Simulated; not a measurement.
# Calculated records

### LiMg (P4/mmm): the cell at rest

Symmetry: Pm-3m, No. 221, cubic system. Conventional cell: a = 3.414 Å, b = 3.414 Å, c = 3.414 Å, α = 90.00°, β = 90.00°, γ = 90.00°. Li has 8 Mg at 2.96 Å nearest. Nearest to Mg lie 8 Li at 2.96 Å. Farther neighbours are not listed.

```xyz
2
Lattice="3.4145 0.0000 0.0000 0.0000 3.4145 0.0000 0.0000 0.0000 3.4131" Properties=species:S:1:pos:R:3 pbc="T T T"
Li    0.0000    0.0000    0.0000
Mg    1.7072    1.7072    1.7066
```

| Quantity | Value |
| --- | --- |
| method | DFT PBEsol, scalar-relativistic, plane waves, PAW |
| program | unnamed code |
| settings of one run | cutoff 420 eV, 12×12×12 k-mesh, Methfessel-Paxton occupations, smearing width 0.15 eV |
| cost | 3 runs, 9.5 s in all on 4 threads of Arm Neoverse V2, shared host (the runs of this entry) |
| notes | The relaxed cell left the space group of the starting entry, even within 0.1 Å, so it may not be the phase that the entry, or a measurement on it, describes. The runs are without spin polarisation, although the cell has an odd electron count. |
| space group after relaxation (within 0.01 Å) | Pm-3m |
| lattice constant a | 3.414 Å |
| lattice constant b | 3.414 Å |
| lattice constant c | 3.414 Å |
| volume per atom | 19.9 Å³ |

The forces vanish by symmetry and the pressure is -0.005 GPa, within the tolerances set. The cell now holds 19.90 Å³/atom. Within 0.01 Å the structure now has space group Pm-3m, not the P4/mmm of the start. The relaxation keeps the symmetry of its start, so it says nothing on stability against lower symmetry.

[Logs are printed without paths, hosts, clocks, repeated set-up lines and the standing remarks that a program may print on its own settings, such as how far it seeks lower states.]

[Hosts, paths, dates, database ids (printed as entryN), source tags and the programs' standing remarks are cut or masked in the printed files.]
